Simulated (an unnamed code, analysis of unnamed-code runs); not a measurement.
# Calculated records

ΔSCF for V_B in BN (P6_3/mmc). The cell holds 215 atoms: 107 B and 108 N. Cell: a = 13.011 Å, b = 13.011 Å, c = 13.322 Å, α = 90.0°, β = 90.0°, γ = 120.0°. It derives from BN (space group P6_3/mmc). Nearest the centre at fractional (0.556, 0.556, 0.375): N106 at 1.51 Å, N131 at 1.51 Å, N177 at 1.51 Å, B100 at 2.49 Å, B124 at 2.49 Å, B101 at 2.49 Å, B195 at 2.49 Å, B171 at 2.49 Å. The cell carries charge −1. The calculation used plane-wave PAW DFT, PBEsol; Delta-SCF with one electron moved between two levels, relaxation of all atoms (and 4 further levels or steps) in the unnamed code and analysis of the unnamed code runs 0.2.0, with cutoff 420 eV, 1×1×1 k-mesh, smearing width 0.01 eV, host energy dense -266.889 eV/atom, host miss at planned k 0.00400716 eV/atom, planned k 1x1x1 Gamma-centred, transition between two localised levels, KS gap 1.6355 eV, participation (11.8375, 3.68694), PAW set soft 2, cell from the host's, relaxed in a run of its own in one of its runs. The zero-phonon energy (PBEsol) is 1.65 eV and the vertical absorption is 1.69 eV. The vertical emission is 1.60 eV, the Stokes shift is 0.09 eV and the ΔQ is 0.36 amu½ Å. The Huang–Rhys factor on the line (ground state) is 0.8 and the phonon energy of the effective mode is 54 meV. The radiative lifetime is 9671 ns and the zero-phonon line (PBEsol), computed and measured is 1.646 and 1.604 eV. It took 13 runs, 28 min in all on 4 threads of Arm Neoverse V2, shared host (the runs of this entry). V_B at charge −1 has its zero-phonon energy at 1.65 eV under PBEsol, with vertical energies of 1.69 eV up and 1.60 eV down. From the lower to the upper state's minimum the largest moves are 0.01 to 0.02 Å, by 10 B and 2 N atoms at least, 2.5 to 3.8 Å from the defect's centre. The cell carries charge −1 in a uniform background. The run is spin-polarised, with a total moment of 2.00 μB a cell (absolute 2.12). One k-point samples the zone, so gaps and level spacings can miss the band edges. The program's warnings: band table not solved further and moment headroom below auto. Against the measured 1.604 eV (arxiv:2202.10980), the computed zero-phonon line (PBEsol) is 1.646 eV: 0.042 eV too high (3 %). What this leaves open: PBEsol makes the gap too small and tends to spread out bound carriers.

[Hosts, paths, dates, database ids (printed as entryN), source tags and the programs' standing remarks are cut or masked in the printed files.]
